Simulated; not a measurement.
# Preparing YOF (P4/nmm) as a host crystal, part 2 of 3

Aim: the runs on the perfect crystal YOF (P4/nmm) that a defect calculation needs first.

Plane-wave PAW DFT, LDA; single point of the host's primitive cell on a dense mesh (the session's first sound run).

So far: Set-up; Primitive cell on a dense mesh; Self-consistent run.

**4. Defect free supercell relaxed from its symmetric sites**

This cell, the one that will hold the defects, is built from the relaxed host. Its coarser k-points can move the atoms a little, so it is relaxed from the symmetric sites, as the reference for the test of stability.

This step: plane-wave PAW DFT, LDA; relaxation of the defect-free supercell from its symmetric sites.

pristine.symmetric/input.yaml reads:

```yaml
crystal:
  lattice:
    - [7.5414530236, 7.5414530236, 0.0]
    - [-7.5414530236, 7.5414530236, 0.0]
    - [0.0, 0.0, 10.7106554206]
  atoms:
    - { symbol: "Y", position: [0.125, 0.375, 0.3565836712] }
    - { symbol: "Y", position: [0.375, 0.125, 0.3565836712] }
    - { symbol: "Y", position: [0.125, 0.125, 0.1434163288] }
    - { symbol: "Y", position: [0.375, 0.375, 0.1434163288] }
    - { symbol: O, position: [0.0, 0.0, 0.25] }
    - { symbol: O, position: [0.25, 0.25, 0.25] }
    - { symbol: O, position: [0.0, 0.25, 0.25] }
    - { symbol: O, position: [0.25, 0.0, 0.25] }
    - { symbol: F, position: [0.0, 0.25, 0.0] }
    - { symbol: F, position: [0.25, 0.0, 0.0] }
    - { symbol: F, position: [0.0, 0.0, 0.0] }
    - { symbol: F, position: [0.25, 0.25, 0.0] }
    - { symbol: "Y", position: [0.125, 0.375, 0.8565836712] }
    - { symbol: "Y", position: [0.375, 0.125, 0.8565836712] }
    - { symbol: "Y", position: [0.125, 0.125, 0.6434163288] }
    - { symbol: "Y", position: [0.375, 0.375, 0.6434163288] }
    - { symbol: O, position: [0.0, 0.0, 0.75] }
    - { symbol: O, position: [0.25, 0.25, 0.75] }
    - { symbol: O, position: [0.0, 0.25, 0.75] }
    - { symbol: O, position: [0.25, 0.0, 0.75] }
    - { symbol: F, position: [0.0, 0.25, 0.5] }
    - { symbol: F, position: [0.25, 0.0, 0.5] }
    - { symbol: F, position: [0.0, 0.0, 0.5] }
    - { symbol: F, position: [0.25, 0.25, 0.5] }
    - { symbol: "Y", position: [0.125, 0.875, 0.3565836712] }
    - { symbol: "Y", position: [0.375, 0.625, 0.3565836712] }
    - { symbol: "Y", position: [0.125, 0.625, 0.1434163288] }
    - { symbol: "Y", position: [0.375, 0.875, 0.1434163288] }
    - { symbol: O, position: [0.0, 0.5, 0.25] }
    - { symbol: O, position: [0.25, 0.75, 0.25] }
    - { symbol: O, position: [0.0, 0.75, 0.25] }
    - { symbol: O, position: [0.25, 0.5, 0.25] }
    - { symbol: F, position: [0.0, 0.75, 0.0] }
    - { symbol: F, position: [0.25, 0.5, 0.0] }
    - { symbol: F, position: [0.0, 0.5, 0.0] }
    - { symbol: F, position: [0.25, 0.75, 0.0] }
    - { symbol: "Y", position: [0.125, 0.875, 0.8565836712] }
    - { symbol: "Y", position: [0.375, 0.625, 0.8565836712] }
    - { symbol: "Y", position: [0.125, 0.625, 0.6434163288] }
    - { symbol: "Y", position: [0.375, 0.875, 0.6434163288] }
    - { symbol: O, position: [0.0, 0.5, 0.75] }
    - { symbol: O, position: [0.25, 0.75, 0.75] }
    - { symbol: O, position: [0.0, 0.75, 0.75] }
    - { symbol: O, position: [0.25, 0.5, 0.75] }
    - { symbol: F, position: [0.0, 0.75, 0.5] }
    - { symbol: F, position: [0.25, 0.5, 0.5] }
    - { symbol: F, position: [0.0, 0.5, 0.5] }
    - { symbol: F, position: [0.25, 0.75, 0.5] }
    - { symbol: "Y", position: [0.625, 0.375, 0.3565836712] }
    - { symbol: "Y", position: [0.875, 0.125, 0.3565836712] }
    - { symbol: "Y", position: [0.625, 0.125, 0.1434163288] }
    - { symbol: "Y", position: [0.875, 0.375, 0.1434163288] }
    - { symbol: O, position: [0.5, 0.0, 0.25] }
    - { symbol: O, position: [0.75, 0.25, 0.25] }
    - { symbol: O, position: [0.5, 0.25, 0.25] }
    - { symbol: O, position: [0.75, 0.0, 0.25] }
    - { symbol: F, position: [0.5, 0.25, 0.0] }
    - { symbol: F, position: [0.75, 0.0, 0.0] }
    - { symbol: F, position: [0.5, 0.0, 0.0] }
    - { symbol: F, position: [0.75, 0.25, 0.0] }
    - { symbol: "Y", position: [0.625, 0.375, 0.8565836712] }
    - { symbol: "Y", position: [0.875, 0.125, 0.8565836712] }
    - { symbol: "Y", position: [0.625, 0.125, 0.6434163288] }
    - { symbol: "Y", position: [0.875, 0.375, 0.6434163288] }
    - { symbol: O, position: [0.5, 0.0, 0.75] }
    - { symbol: O, position: [0.75, 0.25, 0.75] }
    - { symbol: O, position: [0.5, 0.25, 0.75] }
    - { symbol: O, position: [0.75, 0.0, 0.75] }
    - { symbol: F, position: [0.5, 0.25, 0.5] }
    - { symbol: F, position: [0.75, 0.0, 0.5] }
    - { symbol: F, position: [0.5, 0.0, 0.5] }
    - { symbol: F, position: [0.75, 0.25, 0.5] }
    - { symbol: "Y", position: [0.625, 0.875, 0.3565836712] }
    - { symbol: "Y", position: [0.875, 0.625, 0.3565836712] }
    - { symbol: "Y", position: [0.625, 0.625, 0.1434163288] }
    - { symbol: "Y", position: [0.875, 0.875, 0.1434163288] }
    - { symbol: O, position: [0.5, 0.5, 0.25] }
    - { symbol: O, position: [0.75, 0.75, 0.25] }
    - { symbol: O, position: [0.5, 0.75, 0.25] }
    - { symbol: O, position: [0.75, 0.5, 0.25] }
    - { symbol: F, position: [0.5, 0.75, 0.0] }
    - { symbol: F, position: [0.75, 0.5, 0.0] }
    - { symbol: F, position: [0.5, 0.5, 0.0] }
    - { symbol: F, position: [0.75, 0.75, 0.0] }
    - { symbol: "Y", position: [0.625, 0.875, 0.8565836712] }
    - { symbol: "Y", position: [0.875, 0.625, 0.8565836712] }
    - { symbol: "Y", position: [0.625, 0.625, 0.6434163288] }
    - { symbol: "Y", position: [0.875, 0.875, 0.6434163288] }
    - { symbol: O, position: [0.5, 0.5, 0.75] }
    - { symbol: O, position: [0.75, 0.75, 0.75] }
    - { symbol: O, position: [0.5, 0.75, 0.75] }
    - { symbol: O, position: [0.75, 0.5, 0.75] }
    - { symbol: F, position: [0.5, 0.75, 0.5] }
    - { symbol: F, position: [0.75, 0.5, 0.5] }
    - { symbol: F, position: [0.5, 0.5, 0.5] }
    - { symbol: F, position: [0.75, 0.75, 0.5] }
basis:
  ecutwfc: 420
  xc_grid: 2
hamiltonian:
  xc: lda
kpoints:
  mp_grid: { grid: [1, 1, 1] }
scf:
  occupations: { method: fermi_dirac, width: 0.01 }
  max_iter: 80
output:
  forces: true
relax:
  f_tol: 0.01
  max_steps: 60
  escape_saddle: false
checkpoint:
  write: "../pristine.symmetric.run"
  compress: false
  write_wavefunctions: false
  write_every: 100000
```

Launch:

```sh
$ dft run input.yaml --threads 4 --pin off --max-ram 7536MiB --backend cpu --events-out ev --progress --plain --runs-dir out
```

Numbers of over 12 decimals in the logs are rounded to 6 here.

The program printed:

```text
[... repeated set-up lines and file paths are left out, and long positions are rounded to six places ...]
[...]
Crystal: 96 atoms, lattice volume = 1218.305 Å³
Basis set: ecut = 420 eV, 23799 PW (Γ), exchange–correlation on 144×144×144 points (8 copies of the dense FFT grid, shifted against one another)
Bands: 480, of which v1, the nominal top of the filled ones, is band 384 counted from 1 (383 counted from 0)
Symmetry: 256 space group operations
[...]
k-points: 1
[...]
SCF iter   1: F=—  HF=-163240.136170 eV  |F-HF|=—  |Δ(HF+E_count)|=         —  Δρ=1.84e-2  dr2=3.31e0  ethr=1.77e-3  ⟨swp⟩=6.0  Hψ=1854  notcnv=0  defer=14
[...]
SCF iter   7: F=-163239.269016 eV  HF=-163239.269016 eV  |F-HF|=1.77e-7  |Δ(HF+E_count)|=   2.39e-6  Δρ=5.33e-6  dr2=3.17e-7  ethr=3.26e-10  ⟨swp⟩=3.0  Hψ=1252  notcnv=0
SCF 1 converged in 7 iterations: F = -163239.269016 eV  dr2 = 3.17e-7
[...]
relax step   1: F+E_penalty+E_count = -163239.26901645 eV  Δ(F+E_penalty+E_count) = +0.000e0 eV  max|allowed force component| = 1.688e-2 eV/Å  Δτ_max = 0.0000 Å  (7 SCF iters, dr2 threshold 2.50e-6 eV, accepted)
[... the SCF cycles and remarks between the steps are left out from here to the last step ...]
relax step   2: F+E_penalty+E_count = -163239.26910783 eV  Δ(F+E_penalty+E_count) = -9.138e-5 eV  max|allowed force component| = 1.095e-2 eV/Å  Δτ_max = 0.0010 Å  (5 SCF iters, accepted)
SCF iter   1: F=—  HF=-163239.266515 eV  |F-HF|=—  |Δ(HF+E_count)|=         —  Δρ=5.53e-5  dr2=3.12e-5  ethr=4.08e-8  ⟨swp⟩=2.0  Hψ=782  notcnv=0  defer=89
[...]
SCF iter   4: F=-163239.269174 eV  HF=-163239.269174 eV  |F-HF|=1.14e-9  |Δ(HF+E_count)|=   1.51e-7  Δρ=2.12e-6  dr2=3.69e-8  ethr=1.30e-11  ⟨swp⟩=2.0  Hψ=1563  notcnv=0
SCF 3 converged in 4 iterations: F = -163239.269174 eV  dr2 = 3.69e-8
relax step   3: F+E_penalty+E_count = -163239.26917399 eV  Δ(F+E_penalty+E_count) = -6.616e-5 eV  max|allowed force component| = 1.661e-5 eV/Å  Δτ_max = 0.0004 Å  (4 SCF iters, accepted)
SCF converged after 4 iterations
Free energy (F): -163239.269174 eV
[...]
Internal energy: -163239.269174 eV  (E = F + TS)
E sigma→0 (E₀):  -163239.269174 eV
Fermi energy:    11.139149 eV
[...]
--- Forces (eV/Å), atoms counted from 1 ---
  atom   1  Y     -0.00000000     0.00000000    -0.00001661
  atom   2  Y      0.00000000     0.00000000    -0.00001661
  atom   3  Y     -0.00000000    -0.00000000     0.00001661
  atom   4  Y     -0.00000000     0.00000000     0.00001661
  atom   5  O      0.00000000    -0.00000000    -0.00000000
  atom   6  O      0.00000000    -0.00000000    -0.00000000
  atom   7  O      0.00000000     0.00000000     0.00000000
  atom   8  O      0.00000000    -0.00000000    -0.00000000
  atom   9  F      0.00000000     0.00000000    -0.00000000
  atom  10  F      0.00000000     0.00000000     0.00000000
  atom  11  F      0.00000000    -0.00000000    -0.00000000
  atom  12  F      0.00000000    -0.00000000    -0.00000000
  atom  13  Y      0.00000000     0.00000000    -0.00001661
  atom  14  Y      0.00000000    -0.00000000    -0.00001661
  atom  15  Y      0.00000000    -0.00000000     0.00001661
  atom  16  Y      0.00000000     0.00000000     0.00001661
  atom  17  O      0.00000000    -0.00000000    -0.00000000
  atom  18  O      0.00000000    -0.00000000     0.00000000
  atom  19  O      0.00000000    -0.00000000    -0.00000000
  atom  20  O      0.00000000    -0.00000000     0.00000000
  atom  21  F      0.00000000     0.00000000    -0.00000000
  atom  22  F      0.00000000     0.00000000    -0.00000000
  atom  23  F      0.00000000    -0.00000000    -0.00000000
  atom  24  F      0.00000000    -0.00000000     0.00000000
  atom  25  Y     -0.00000000    -0.00000000    -0.00001661
  atom  26  Y      0.00000000     0.00000000    -0.00001661
  atom  27  Y      0.00000000    -0.00000000     0.00001661
  atom  28  Y      0.00000000     0.00000000     0.00001661
  atom  29  O      0.00000000    -0.00000000     0.00000000
  atom  30  O      0.00000000    -0.00000000     0.00000000
  atom  31  O      0.00000000    -0.00000000     0.00000000
  atom  32  O      0.00000000    -0.00000000    -0.00000000
  atom  33  F      0.00000000     0.00000000     0.00000000
  atom  34  F      0.00000000     0.00000000    -0.00000000
  atom  35  F      0.00000000    -0.00000000     0.00000000
  atom  36  F      0.00000000    -0.00000000     0.00000000
  atom  37  Y     -0.00000000    -0.00000000    -0.00001661
  atom  38  Y     -0.00000000    -0.00000000    -0.00001661
  atom  39  Y      0.00000000    -0.00000000     0.00001661
  atom  40  Y      0.00000000     0.00000000     0.00001661
[...]
atom  85  Y      0.00000000     0.00000000    -0.00001661
  atom  86  Y      0.00000000    -0.00000000    -0.00001661
  atom  87  Y      0.00000000    -0.00000000     0.00001661
  atom  88  Y      0.00000000    -0.00000000     0.00001661
  atom  89  O      0.00000000    -0.00000000     0.00000000
  atom  90  O      0.00000000    -0.00000000    -0.00000000
  atom  91  O      0.00000000    -0.00000000    -0.00000000
  atom  92  O      0.00000000     0.00000000     0.00000000
  atom  93  F      0.00000000     0.00000000     0.00000000
  atom  94  F     -0.00000000     0.00000000    -0.00000000
  atom  95  F      0.00000000    -0.00000000     0.00000000
  atom  96  F     -0.00000000    -0.00000000    -0.00000000
  max |Σ_I F_I| component: 5.08e-20 eV/Å
--- Relaxed structure (3 steps of the walk, 3 accepted, 0 SCFs on fresh bases) ---
  F+E_penalty+E_count = -163239.26917399 eV   max|allowed force component| = 1.661e-5 eV/Å
  atoms:
    - { symbol: Y, position: [0.125000, 0.375, 0.356529] }
    - { symbol: Y, position: [0.375, 0.125000, 0.356529] }
    - { symbol: Y, position: [0.125000, 0.125000, 0.143471] }
    - { symbol: Y, position: [0.375000, 0.375000, 0.143471] }
    - { symbol: O, position: [0, 0, 0.250000] }
    - { symbol: O, position: [0.250000, 0.250000, 0.250000] }
    - { symbol: O, position: [0.0, 0.250000, 0.250000] }
    - { symbol: O, position: [0.250000, 0.0, 0.250000] }
    - { symbol: F, position: [0.0, 0.250000, 0] }
    - { symbol: F, position: [0.250000, 0.0, 0] }
    - { symbol: F, position: [0, 0, 0] }
    - { symbol: F, position: [0.250000, 0.250000, 0] }
    - { symbol: Y, position: [0.125000, 0.375, 0.856529] }
    - { symbol: Y, position: [0.375, 0.125000, 0.856529] }
    - { symbol: Y, position: [0.125000, 0.125000, 0.643471] }
    - { symbol: Y, position: [0.375000, 0.375000, 0.643471] }
    - { symbol: O, position: [0, 0, 0.75] }
    - { symbol: O, position: [0.250000, 0.250000, 0.75] }
    - { symbol: O, position: [0.0, 0.250000, 0.75] }
    - { symbol: O, position: [0.250000, 0.0, 0.75] }
    - { symbol: F, position: [0.0, 0.250000, 0.500000] }
    - { symbol: F, position: [0.250000, 0.0, 0.500000] }
    - { symbol: F, position: [0, 0, 0.500000] }
    - { symbol: F, position: [0.250000, 0.250000, 0.500000] }
    - { symbol: Y, position: [0.125, 0.875000, 0.356529] }
    - { symbol: Y, position: [0.375, 0.625, 0.356529] }
    - { symbol: Y, position: [0.125000, 0.625, 0.143471] }
    - { symbol: Y, position: [0.375, 0.875, 0.143471] }
    - { symbol: O, position: [0.0, 0.500000, 0.250000] }
    - { symbol: O, position: [0.250000, 0.75, 0.250000] }
    - { symbol: O, position: [0.0, 0.750000, 0.250000] }
    - { symbol: O, position: [0.250000, 0.500000, 0.250000] }
    - { symbol: F, position: [0.0, 0.750000, 0] }
    - { symbol: F, position: [0.250000, 0.500000, 0] }
    - { symbol: F, position: [0.0, 0.500000, 0] }
    - { symbol: F, position: [0.250000, 0.75, 0] }
    - { symbol: Y, position: [0.125, 0.875000, 0.856529] }
    - { symbol: Y, position: [0.375, 0.625, 0.856529] }
    - { symbol: Y, position: [0.125000, 0.625, 0.643471] }
    - { symbol: Y, position: [0.375, 0.875, 0.643471] }
    - { symbol: O, position: [0.0, 0.500000, 0.75] }
    - { symbol: O, position: [0.250000, 0.75, 0.75] }
    - { symbol: O, position: [0.0, 0.750000, 0.75] }
    - { symbol: O, position: [0.250000, 0.500000, 0.75] }
    - { symbol: F, position: [0.0, 0.750000, 0.500000] }
    - { symbol: F, position: [0.250000, 0.500000, 0.500000] }
    - { symbol: F, position: [0.0, 0.500000, 0.500000] }
    - { symbol: F, position: [0.250000, 0.75, 0.500000] }
    - { symbol: Y, position: [0.625, 0.375, 0.356529] }
    - { symbol: Y, position: [0.875000, 0.125, 0.356529] }
    - { symbol: Y, position: [0.625, 0.125000, 0.143471] }
    - { symbol: Y, position: [0.875, 0.375, 0.143471] }
    - { symbol: O, position: [0.500000, 0.0, 0.250000] }
    - { symbol: O, position: [0.75, 0.250000, 0.250000] }
    - { symbol: O, position: [0.500000, 0.250000, 0.250000] }
    - { symbol: O, position: [0.750000, 0.0, 0.250000] }
    - { symbol: F, position: [0.500000, 0.250000, 0] }
    - { symbol: F, position: [0.750000, 0.0, 0] }
    - { symbol: F, position: [0.500000, 0.0, 0] }
    - { symbol: F, position: [0.75, 0.250000, 0] }
    - { symbol: Y, position: [0.625, 0.375, 0.856529] }
    - { symbol: Y, position: [0.875000, 0.125, 0.856529] }
    - { symbol: Y, position: [0.625, 0.125000, 0.643471] }
    - { symbol: Y, position: [0.875, 0.375, 0.643471] }
    - { symbol: O, position: [0.500000, 0.0, 0.75] }
    - { symbol: O, position: [0.75, 0.250000, 0.75] }
    - { symbol: O, position: [0.500000, 0.250000, 0.75] }
    - { symbol: O, position: [0.750000, 0.0, 0.75] }
    - { symbol: F, position: [0.500000, 0.250000, 0.500000] }
    - { symbol: F, position: [0.750000, 0.0, 0.500000] }
    - { symbol: F, position: [0.500000, 0.0, 0.500000] }
    - { symbol: F, position: [0.75, 0.250000, 0.500000] }
    - { symbol: Y, position: [0.625000, 0.875000, 0.356529] }
    - { symbol: Y, position: [0.875000, 0.625000, 0.356529] }
    - { symbol: Y, position: [0.625, 0.625, 0.143471] }
    - { symbol: Y, position: [0.875000, 0.875000, 0.143471] }
    - { symbol: O, position: [0.500000, 0.500000, 0.250000] }
    - { symbol: O, position: [0.750000, 0.750000, 0.250000] }
    - { symbol: O, position: [0.5, 0.75, 0.250000] }
    - { symbol: O, position: [0.75, 0.5, 0.250000] }
    - { symbol: F, position: [0.5, 0.75, 0] }
    - { symbol: F, position: [0.75, 0.5, 0] }
    - { symbol: F, position: [0.500000, 0.500000, 0] }
    - { symbol: F, position: [0.750000, 0.750000, 0] }
    - { symbol: Y, position: [0.625000, 0.875000, 0.856529] }
    - { symbol: Y, position: [0.875000, 0.625000, 0.856529] }
    - { symbol: Y, position: [0.625, 0.625, 0.643471] }
    - { symbol: Y, position: [0.875000, 0.875000, 0.643471] }
    - { symbol: O, position: [0.500000, 0.500000, 0.75] }
    - { symbol: O, position: [0.750000, 0.750000, 0.75] }
    - { symbol: O, position: [0.5, 0.75, 0.75] }
    - { symbol: O, position: [0.75, 0.5, 0.75] }
    - { symbol: F, position: [0.5, 0.75, 0.500000] }
    - { symbol: F, position: [0.75, 0.5, 0.500000] }
    - { symbol: F, position: [0.500000, 0.500000, 0.500000] }
    - { symbol: F, position: [0.750000, 0.750000, 0.500000] }
```

The job ended after 15 s (4 threads of AMD EPYC 9R14 (Zen 4), shared host; peak memory 1.8 GiB; 55 s of CPU time).

No atom moved by 0.005 Å in the relaxation.

[end of part 2 of 3]

[Logs are printed without paths, hosts, clocks, repeated set-up lines and the standing remarks that a program may print on its own settings, such as how far it seeks lower states.]

[Hosts, paths, dates, database ids (printed as entryN), source tags and the programs' standing remarks are cut or masked in the printed files.]

[Runs of the host that timed out are not shown.]

[For some hosts the program warned that the k-mesh of the response run may be too coarse for force constants and the static dielectric constant; such warnings are not always shown.]
